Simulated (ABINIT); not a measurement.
# BiTeI (P3m1): a self-consistent loop beyond G0W0, cycle by cycle

Wanted: G0W0 and self-consistent gaps of BiTeI (P3m1), with the cost of the cycles.

Calculated with ABINIT 10.8.3; LDA and many-body steps on it, plane waves.

**The experiments to reproduce.**

- Gap 0.38 eV: experimental band gap quoted from earlier work; bulk crystal (quoted in “Infrared and Raman spectroscopy measurements of a transition in the crystal structure and a closing of the energy gap of BiTeI under pressure”, 2013, arxiv:1305.5485).

## (1) Set-up

It takes space group P3m1 (No. 156, trigonal). The conventional cell has a = 4.339 Å, b = 4.339 Å, c = 6.854 Å, α = 90.00°, β = 90.00°, γ = 120.00°. Nearest to Bi lie 3 Te at 3.02 Å and 3 I at 3.25 Å. Nearest to Te lie 3 Bi at 3.02 Å. Nearest to I lie 3 Bi at 3.25 Å. Farther neighbours and most contacts between anions are not listed.

 The runs that relaxed it are not among those shown. Spin-orbit coupling is left out unless a step names it.

## (2) Empty states on the mesh, 3×3×2 mesh, 265 bands

This step: ABINIT 10.8.3; DFT, LDA, plane waves, norm-conserving pseudopotentials.

The sums over transitions need many empty states on a uniform mesh; this step solves for them.

run.abi

```
acell 3*1.0 Angstrom
rprim 
  4.339000001720 -0.000000000399 0.000000000000
  -2.169500000514 3.757684228710 0.000000000000
  0.000000000000 0.000000000000 6.854000000000
ntypat 3
znucl 83 52 53
natom 3
typat 1 2 3
xred 
  -0.000000000000 -0.000000000000 0.921045105949
  0.666666666667 0.333333333333 0.674954292903
  0.333333333333 0.666666666667 0.223300591148
pp_dirpath "pseudos"
pseudos "Bi.upf, Te.upf, I.upf"
ecut 39
ngkpt 3 3 2
nshiftk 1
shiftk 0 0 0
kptopt 1
chksymbreak 0
iscf -2
irdden 1
istwfk *1
nband 265
nbdbuf 24
tolwfr 1e-09
nstep 60
prtvol 0
indata_prefix "in"
outdata_prefix "out"
tmpdata_prefix "tmp"
```

On the command line:

```sh
$ OMP_NUM_THREADS=1 mpirun -n 8 abinit run.abi > log
```

Numbers of over 12 decimals in the logs are rounded to 6 here.

The log of the run:

```text
.Version 10.8.3 of ABINIT. v10.8.2 released Aug 2026.

 Symmetries : space group P3 m 1 (#156); Bravais hP (primitive hexag.)
[... echo of the input left out ...]
== DATASET  1 ==================================================================
-   mpi_nproc: 8, omp_nthreads: 1 (-1 if OMP is not activated)
-    --> not optimal distribution: autoparal keyword recommended in input file <--

--- !DatasetInfo
iteration_state: {dtset: 1, }
dimensions: {natom: 3, nkpt: 6, mband: 265, nsppol: 1, nspinor: 1, nspden: 1, mpw: 8832, }
cutoff_energies: {ecut:  39.0, pawecutdg:  -1.0, }
[...]
3.19385    3.19385    3.22348    3.22348    3.22696    3.23275    3.23275    3.24882
   3.25343    3.25343    3.27502    3.27521    3.28834    3.32418    3.32787    3.33034
   3.33216
 prteigrs : prtvol=0 or 1, do not print more k-points.

== END DATASET(S) ==============================================================
================================================================================

 -outvars: echo values of variables after computation  --------
            nband         265
             nkpt           6
          spgroup         156
 [... the other variables as echoed above ...]

 Calculation completed.
```

Wall time 3.8 min (8 MPI ranks of Arm Neoverse N1, shared host); peak memory 0.83 GiB; 31 min of CPU time.

Numbers from this step:

```yaml
gap: 1.113 eV
k_of_the_valence_top: 0, 0, 0.5
k_of_the_conduction_bottom: 0, 0, 0.5
least_direct_gap: 1.113 eV
k_points_computed: 6
lowest_point_of_the_top_converged_band_above_the_valence_top: 79.6553 eV
```

On this mesh the gap is 1.113 eV.

The density comes from a self-consistent run that is not shown.

## (3) Screening, 3×3×2 mesh, 241 bands, screening to 130.6 eV

The RPA dielectric matrix is built and inverted for each q.

This step: RPA screening on LDA, plane waves, norm-conserving pseudopotentials.

run.abi: that of step 2 with these lines changed.

```diff
@@ -21,10 +21,11 @@
 chksymbreak 0
-iscf -2
-irdden 1
 istwfk *1
-nband 265
-nbdbuf 24
-tolwfr 1e-09
-nstep 60
-prtvol 0
+occopt 1
+irdwfk 1
+optdriver 3
+nband 241
+ecuteps 4.8
+inclvkb 2
+awtr 1
+symchi 1
 indata_prefix "in"
```

The log of the run:

```text
.Version 10.8.3 of ABINIT. v10.8.2 released Aug 2026.

 Symmetries : space group P3 m 1 (#156); Bravais hP (primitive hexag.)
[... echo of the input left out ...]
== DATASET  1 ==================================================================
-   mpi_nproc: 8, omp_nthreads: 1 (-1 if OMP is not activated)

--- !DatasetInfo
iteration_state: {dtset: 1, }
dimensions: {natom: 3, nkpt: 6, mband: 241, nsppol: 1, nspinor: 1, nspden: 1, mpw: 8832, }
cutoff_energies: {ecut:  39.0, pawecutdg:  -1.0, }
electrons: {nelect:   6.40000000E+01, charge:   0.00000000E+00, occopt:   1.00000000E+00, tsmear:   1.00000000E-02, }

 SCREENING: Calculation of the susceptibility and dielectric matrices

 Based on a program developped by R.W. Godby, V. Olevano, G. Onida, and L. Reining.
 Incorporated in ABINIT by V. Olevano, G.-M. Rignanese, and M. Torrent.
.Using double precision arithmetic ; gwpc =  8

[... cell and pseudopotentials left out ...]
--------------------------------------------------------------------------------

 ==== K-mesh for the wavefunctions ====
 Number of points in the irreducible wedge :     6
[... list of points left out ...]
 Together with  6 symmetry operations and time-reversal symmetry
 yields    18 points in the full Brillouin Zone.

 ==== Q-mesh for the screening function ====
 Number of points in the irreducible wedge :     6
[... list of points left out ...]
 Together with  6 symmetry operations and time-reversal symmetry
 yields    18 points in the full Brillouin Zone.

 setmesh: FFT mesh size selected  =    27x   27x   50
          total number of points  =        36450

 vcoul_init : cutoff-mode = AUXILIARY_FUNCTION
 q-points for optical limit:   1
     1)      0.000010    0.000020    0.000030

- screening: taking advantage of time-reversal symmetry
- Maximum band index for partially occupied states nbvw = 32
- Remaining bands to be divided among processors   nbcw = 209
- Number of bands treated by each node ~26

 Number of electrons calculated from density =   64.0000; Expected =   64.0000
 average of density, n =  0.084865
 r_s =    1.4117
 omega_plasma =   28.1009 [eV]

 calculating chi0 at frequencies [eV] :
  1    0.000000E+00    0.000000E+00
  2    0.000000E+00    2.810090E+01

--------------------------------------------------------------------------------
  q-point number  1        q = ( 0.000000, 0.000000, 0.000000) [r.l.u.]
--------------------------------------------------------------------------------
[... chi0 elements left out ...]
 For q-point:  0.000010 0.000020 0.000030
  dielectric constant =  15.6689
  dielectric constant without local fields =  18.9053

  Average fulfillment of the sum rule on Im[epsilon] for q-point    1 :     75.40  [%]
[... wings left out ...]
  q-point number  2        q = ( 0.333333, 0.000000, 0.000000) [r.l.u.]
--------------------------------------------------------------------------------
[... chi0 elements left out ...]
  Average fulfillment of the sum rule on Im[epsilon] for q-point    2 :     80.31  [%]

 [... 4 further q-points ...]
```

The job ended after 2.6 min (8 MPI ranks; peak memory 2.7 GiB; 21 min of CPU time).

This step gave:

```yaml
eps_infinity_with_local_fields_on_this_mesh_along_the_program_s_q_direction: 15.67
the_same_without_local_fields: 18.91
plasma_frequency: 28.10 eV
plane_waves_in_the_screening_matrix: 379
```

Local fields lower ε∞ by 17 %. On a Γ-centred mesh this coarse the value itself is usually too large, while a short band sum pulls it down.

## (4) G0W0

The self-energy is evaluated for the states that the input lists, and the levels follow from it, in one-shot runs by the linearised quasiparticle equation.

This step: G0W0 on LDA, plane waves, norm-conserving pseudopotentials.

run.abi: that of step 3 with these lines changed.

```diff
@@ -24,8 +24,17 @@
 irdwfk 1
-optdriver 3
+optdriver 4
 nband 241
+gwcalctyp 0
+ecutsigx 39
+symsigma 1
+nkptgw 2
+kptgw 
+  0.0000000000 0.0000000000 0.5000000000
+  0.0000000000 0.0000000000 0.0000000000
+bdgw 
+  30 35
+  30 35
 ecuteps 4.8
-inclvkb 2
-awtr 1
-symchi 1
+irdscr 1
+ppmodel 1
 indata_prefix "in"
```

The log of the run:

```text
.Version 10.8.3 of ABINIT. v10.8.2 released Aug 2026.

 Symmetries : space group P3 m 1 (#156); Bravais hP (primitive hexag.)
[... echo of the input left out ...]
== DATASET  1 ==================================================================
-   mpi_nproc: 8, omp_nthreads: 1 (-1 if OMP is not activated)

--- !DatasetInfo
iteration_state: {dtset: 1, }
dimensions: {natom: 3, nkpt: 6, mband: 241, nsppol: 1, nspinor: 1, nspden: 1, mpw: 8832, }
cutoff_energies: {ecut:  39.0, pawecutdg:  -1.0, }
electrons: {nelect:   6.40000000E+01, charge:   0.00000000E+00, occopt:   1.00000000E+00, tsmear:   1.00000000E-02, }

 SIGMA: Calculation of the GW corrections

 Based on a program developped by R.W. Godby, V. Olevano, G. Onida, and L. Reining.
 Incorporated in ABINIT by V. Olevano, G.-M. Rignanese, and M. Torrent.
.Using double precision arithmetic ; gwpc =  8

[... cell and pseudopotentials left out ...]
--------------------------------------------------------------------------------

 ==== K-mesh for the wavefunctions ====
 Number of points in the irreducible wedge :     6
[... list of points left out ...]
 Together with  6 symmetry operations and time-reversal symmetry
 yields    18 points in the full Brillouin Zone.

 ==== Q-mesh for screening function ====
 Number of points in the irreducible wedge :     6
[... list of points left out ...]
 Together with  6 symmetry operations and time-reversal symmetry
 yields    18 points in the full Brillouin Zone.

 vcoul_init : cutoff-mode = AUXILIARY_FUNCTION
 q-points for optical limit:   1
     1)      0.000010    0.000020    0.000030
 setmesh: FFT mesh size selected  =    40x   40x   75
          total number of points  =       120000

 Number of electrons calculated from density =   64.0000; Expected =   64.0000
 average of density, n =  0.084865
 r_s =    1.4117
 omega_plasma =   28.1009 [eV]

 === KS Band Gaps ===
  >>>> For spin  1
   Minimum direct gap =   1.1126 [eV], located at k-point      :   0.0000  0.0000  0.5000
   Fundamental gap    =   1.1126 [eV], Top of valence bands at :   0.0000  0.0000  0.5000
                                       Bottom of conduction at :   0.0000  0.0000  0.5000
 SIGMA fundamental parameters:
 PLASMON POLE MODEL  1
 number of plane-waves for SigmaX                 8785
 number of plane-waves for SigmaC and W            379
 number of plane-waves for wavefunctions          8785
 number of bands                                   241
 number of independent spin polarizations            1
 number of spinorial components                      1
 number of k-points in IBZ                           6
 number of q-points in IBZ                           6
 number of symmetry operations                       6
 number of k-points in BZ                           18
 number of q-points in BZ                           18
 number of frequencies for dSigma/dE                 9
 frequency step for dSigma/dE [eV]                0.25
 number of omega for Sigma on real axis              0
 max omega for Sigma on real axis  [eV]           0.00
 zcut for avoiding poles [eV]                     0.10

 EPSILON^-1 parameters (SCR file):
 dimension of the eps^-1 matrix on file            379
 dimension of the eps^-1 matrix used               379
 number of plane-waves for wavefunctions          8785
 number of bands                                   241
 number of q-points in IBZ                           6
 number of frequencies                               2
 number of real frequencies                          1
 number of imag frequencies                          1

 matrix elements of self-energy operator (all in [eV])

 Perturbative Calculation

--- !SelfEnergy_ee
iteration_state: {dtset: 1, }
kpoint     : [   0.000,    0.000,    0.500, ]
spin       : 1
KS_gap     :    1.113
QP_gap     :    1.591
Delta_QP_KS:    0.479
data: !SigmaeeData |
     Band     E0 <VxcDFT>   SigX SigC(E0)      Z dSigC/dE  Sig(E)    E-E0       E
       30   4.036 -13.201 -15.295   1.501   0.789  -0.268 -13.669  -0.468   3.568
       31   4.036 -13.201 -15.295   1.501   0.789  -0.268 -13.669  -0.468   3.568
       32   4.650 -13.117 -14.061   0.763   0.793  -0.260 -13.261  -0.144   4.506
       33   5.763 -11.988  -8.336  -3.235   0.804  -0.244 -11.654   0.335   6.097
       34   6.473 -12.278  -8.579  -3.209   0.799  -0.251 -11.887   0.391   6.865
       35   6.473 -12.278  -8.579  -3.209   0.799  -0.251 -11.887   0.391   6.865

--- !SelfEnergy_ee
iteration_state: {dtset: 1, }
kpoint     : [   0.000,    0.000,    0.000, ]
spin       : 1
KS_gap     :    2.320
QP_gap     :    2.776
Delta_QP_KS:    0.456
data: !SigmaeeData |
     Band     E0 <VxcDFT>   SigX SigC(E0)      Z dSigC/dE  Sig(E)    E-E0       E
[...]
33   6.211 -11.991  -8.406  -3.220   0.799  -0.252 -11.699   0.292   6.503
       34   6.761 -12.608  -8.877  -3.255   0.797  -0.254 -12.228   0.380   7.141
       35   6.761 -12.608  -8.877  -3.255   0.797  -0.254 -12.228   0.380   7.141

== END DATASET(S) ==============================================================
================================================================================

 -outvars: echo values of variables after computation  --------
           etotal      0.0000000000E+00
            nband         241
             nkpt           6
          spgroup         156
 [... the other variables as echoed above ...]

 Calculation completed.
```

The job ended after 36 s (8 MPI ranks; peak memory 2.1 GiB; 4.8 min of CPU time).

Numbers from this step:

```yaml
g0w0_gap_on_the_points_computed: 1.591 eV
starting_gap_on_the_mesh: 1.113 eV
k_of_the_valence_top: 0, 0, 0.5
k_of_the_conduction_bottom: 0, 0, 0.5
z_at_the_valence_top: 0.793
z_at_the_conduction_bottom: 0.804
least_direct_g0w0_gap_on_the_computed_points: 1.591 eV
```

The gap on the mesh goes from 1.11 eV to 1.59 eV, a correction of +0.48 eV.

## (5) evGW0, cycle 1

This step: evGW0 on LDA, plane waves, norm-conserving pseudopotentials.

run.abi: that of step 4 with these lines changed.

```diff
@@ -26,12 +26,20 @@
 nband 241
-gwcalctyp 0
+gwcalctyp 10
 ecutsigx 39
 symsigma 1
-nkptgw 2
+nkptgw 6
 kptgw 
+  0.0000000000 0.0000000000 0.0000000000
+  0.3333333333 0.0000000000 0.0000000000
+  0.3333333333 0.3333333333 0.0000000000
   0.0000000000 0.0000000000 0.5000000000
-  0.0000000000 0.0000000000 0.0000000000
+  0.3333333333 0.0000000000 0.5000000000
+  0.3333333333 0.3333333333 0.5000000000
 bdgw 
-  30 35
-  30 35
+  24 36
+  24 36
+  24 36
+  24 36
+  24 36
+  24 36
 ecuteps 4.8
```

The log of the run:

```text
.Version 10.8.3 of ABINIT. v10.8.2 released Aug 2026.

 Symmetries : space group P3 m 1 (#156); Bravais hP (primitive hexag.)
[... echo of the input left out ...]
== DATASET  1 ==================================================================
-   mpi_nproc: 8, omp_nthreads: 1 (-1 if OMP is not activated)

--- !DatasetInfo
iteration_state: {dtset: 1, }
dimensions: {natom: 3, nkpt: 6, mband: 241, nsppol: 1, nspinor: 1, nspden: 1, mpw: 8832, }
cutoff_energies: {ecut:  39.0, pawecutdg:  -1.0, }
electrons: {nelect:   6.40000000E+01, charge:   0.00000000E+00, occopt:   1.00000000E+00, tsmear:   1.00000000E-02, }

 SIGMA: Calculation of the GW corrections

 Based on a program developped by R.W. Godby, V. Olevano, G. Onida, and L. Reining.
 Incorporated in ABINIT by V. Olevano, G.-M. Rignanese, and M. Torrent.
.Using double precision arithmetic ; gwpc =  8

[... cell and pseudopotentials left out ...]
--------------------------------------------------------------------------------

 ==== K-mesh for the wavefunctions ====
 Number of points in the irreducible wedge :     6
[... list of points left out ...]
 Together with  6 symmetry operations and time-reversal symmetry
 yields    18 points in the full Brillouin Zone.

 ==== Q-mesh for screening function ====
 Number of points in the irreducible wedge :     6
[... list of points left out ...]
 Together with  6 symmetry operations and time-reversal symmetry
 yields    18 points in the full Brillouin Zone.

 vcoul_init : cutoff-mode = AUXILIARY_FUNCTION
 q-points for optical limit:   1
     1)      0.000010    0.000020    0.000030
 setmesh: FFT mesh size selected  =    40x   40x   75
          total number of points  =       120000

 Number of electrons calculated from density =   64.0000; Expected =   64.0000
[...]
KS_gap     :    3.567
QP_gap     :    4.262
Delta_QP_KS:    0.695
data: !SigmaeeData |
     Band     E_DFT   <VxcDFT>   E(N-1)  <Hhartree>   SigX  SigC[E(N-1)]    Z     dSigC/dE  Sig[E(N)]  DeltaE  E(N)_pert E(N)_diago
[...]
--- !SelfEnergy_ee
iteration_state: {dtset: 1, }
kpoint     : [   0.333,    0.333,    0.500, ]
spin       : 1
KS_gap     :    2.395
QP_gap     :    3.144
Delta_QP_KS:    0.750
data: !SigmaeeData |
     Band     E_DFT   <VxcDFT>   E(N-1)  <Hhartree>   SigX  SigC[E(N-1)]    Z     dSigC/dE  Sig[E(N)]  DeltaE  E(N)_pert E(N)_diago
[...]
35     7.576   -12.066     7.576    19.642    -7.966    -3.548     0.801    -0.249   -11.624     0.441     8.017     8.127
       36    11.267    -9.101    11.267    20.368    -4.466    -4.327     0.801    -0.248    -8.854     0.247    11.514    11.575

 New Fermi energy :        1.956429E-01 Ha ,    5.323715E+00 eV

 === QP Band Gaps ===
  >>>> For spin  1
   Minimum direct gap =   1.7104 [eV], located at k-point      :   0.0000  0.0000  0.5000
   Fundamental gap    =   1.7104 [eV], Top of valence bands at :   0.0000  0.0000  0.5000
                                       Bottom of conduction at :   0.0000  0.0000  0.5000

 writing QP data on file : out_QPS

 Convergence of QP corrections
 >>>>> For spin  1 <<<<<
.  kptgw no:  1; Maximum DeltaE = (   0.000   0.000) for band index:  5
.  kptgw no:  2; Maximum DeltaE = (   0.000   0.000) for band index:  5
.  kptgw no:  3; Maximum DeltaE = (   0.292   0.000) for band index:  7
.  kptgw no:  4; Maximum DeltaE = (  -0.502   0.000) for band index:  4
.  kptgw no:  5; Maximum DeltaE = (  -0.511   0.000) for band index:  5
.  kptgw no:  6; Maximum DeltaE = (  -0.468  -0.000) for band index:  5

== END DATASET(S) ==============================================================
================================================================================

 -outvars: echo values of variables after computation  --------
           etotal      0.0000000000E+00
            nband         241
             nkpt           6
          spgroup         156
 [... the other variables as echoed above ...]

 Calculation completed.
```

Wall time 4.7 min (8 MPI ranks); peak memory 3.3 GiB.

Numbers from this step:

```
quasiparticle gap on the mesh                         : 1.71 eV
gap of the density functional on the mesh             : 1.113 eV
k of the valence top                                  : 0, 0, 0.5
k of the conduction bottom                            : 0, 0, 0.5
Z at the valence top                                  : 0.793
Z at the conduction bottom                            : 0.804
least direct quasiparticle gap on the computed points : 1.71 eV
```

Against G0W0 in ABINIT (3×3×2 mesh, 241 bands, screening to 130.6 eV, Godby-Needs plasmon pole), the gap moves by +0.119 eV. This first cycle still uses the starting levels; it takes the full correction, at all points of the mesh, and its linearised value is 1.591 eV.

## (6) evGW0, cycle 2

The corrected levels of the last cycle go back in.

run.abi: that of step 5 with these lines changed.

```diff
@@ -47,2 +47,3 @@
 ppmodel 1
+irdqps 1
 indata_prefix "in"
```

The log of the run:

```text
.Version 10.8.3 of ABINIT. v10.8.2 released Aug 2026.

 Symmetries : space group P3 m 1 (#156); Bravais hP (primitive hexag.)
[... echo of the input left out ...]
== DATASET  1 ==================================================================
-   mpi_nproc: 8, omp_nthreads: 1 (-1 if OMP is not activated)

--- !DatasetInfo
iteration_state: {dtset: 1, }
dimensions: {natom: 3, nkpt: 6, mband: 241, nsppol: 1, nspinor: 1, nspden: 1, mpw: 8832, }
cutoff_energies: {ecut:  39.0, pawecutdg:  -1.0, }
[...]
.  kptgw no:  4; Maximum DeltaE = (   0.051   0.000) for band index:  1
.  kptgw no:  5; Maximum DeltaE = (   0.033  -0.000) for band index:  1
.  kptgw no:  6; Maximum DeltaE = (   0.064  -0.000) for band index:  3

== END DATASET(S) ==============================================================
================================================================================

 -outvars: echo values of variables after computation  --------
           etotal      0.0000000000E+00
            nband         241
             nkpt           6
          spgroup         156
 [... the other variables as echoed above ...]

 Calculation completed.
```

Run time: 4.6 min. Hardware: 8 MPI ranks; peak memory 3.3 GiB; 37 min of CPU time.

This step gave:

```
quasiparticle gap on the mesh                         : 1.641 eV
gap of the density functional on the mesh             : 1.113 eV
k of the valence top                                  : 0, 0, 0.5
k of the conduction bottom                            : 0, 0, 0.5
least direct quasiparticle gap on the computed points : 1.641 eV
```

Against the cycle before, the gap moves by −0.069 eV.

(Part 1 of 2 ends here.)

[Paths, hosts, dates, memory and timing lines, banners, echoed tables and standing remarks are left out of the program output.]

[Logs are printed without paths, hosts, clocks, repeated set-up lines and the standing remarks that a program may print on its own settings, such as how far it seeks lower states.]

[Runs of the session that timed out or met a known fault of the program may be left out.]

[Hosts, paths, dates, database ids (printed as entryN), source tags and the programs' standing remarks are cut or masked in the printed files.]

[G0W0 gaps are taken among the corrected bands and points alone; a level outside them can change the order at an edge.]

[Where the unnamed code stands beside ABINIT at settings called matched, ABINIT's density can come from a denser mesh and the files from another edition; pairs whose starting gaps differed by over 0.03 eV were left out, so agreement reads better than it is.]
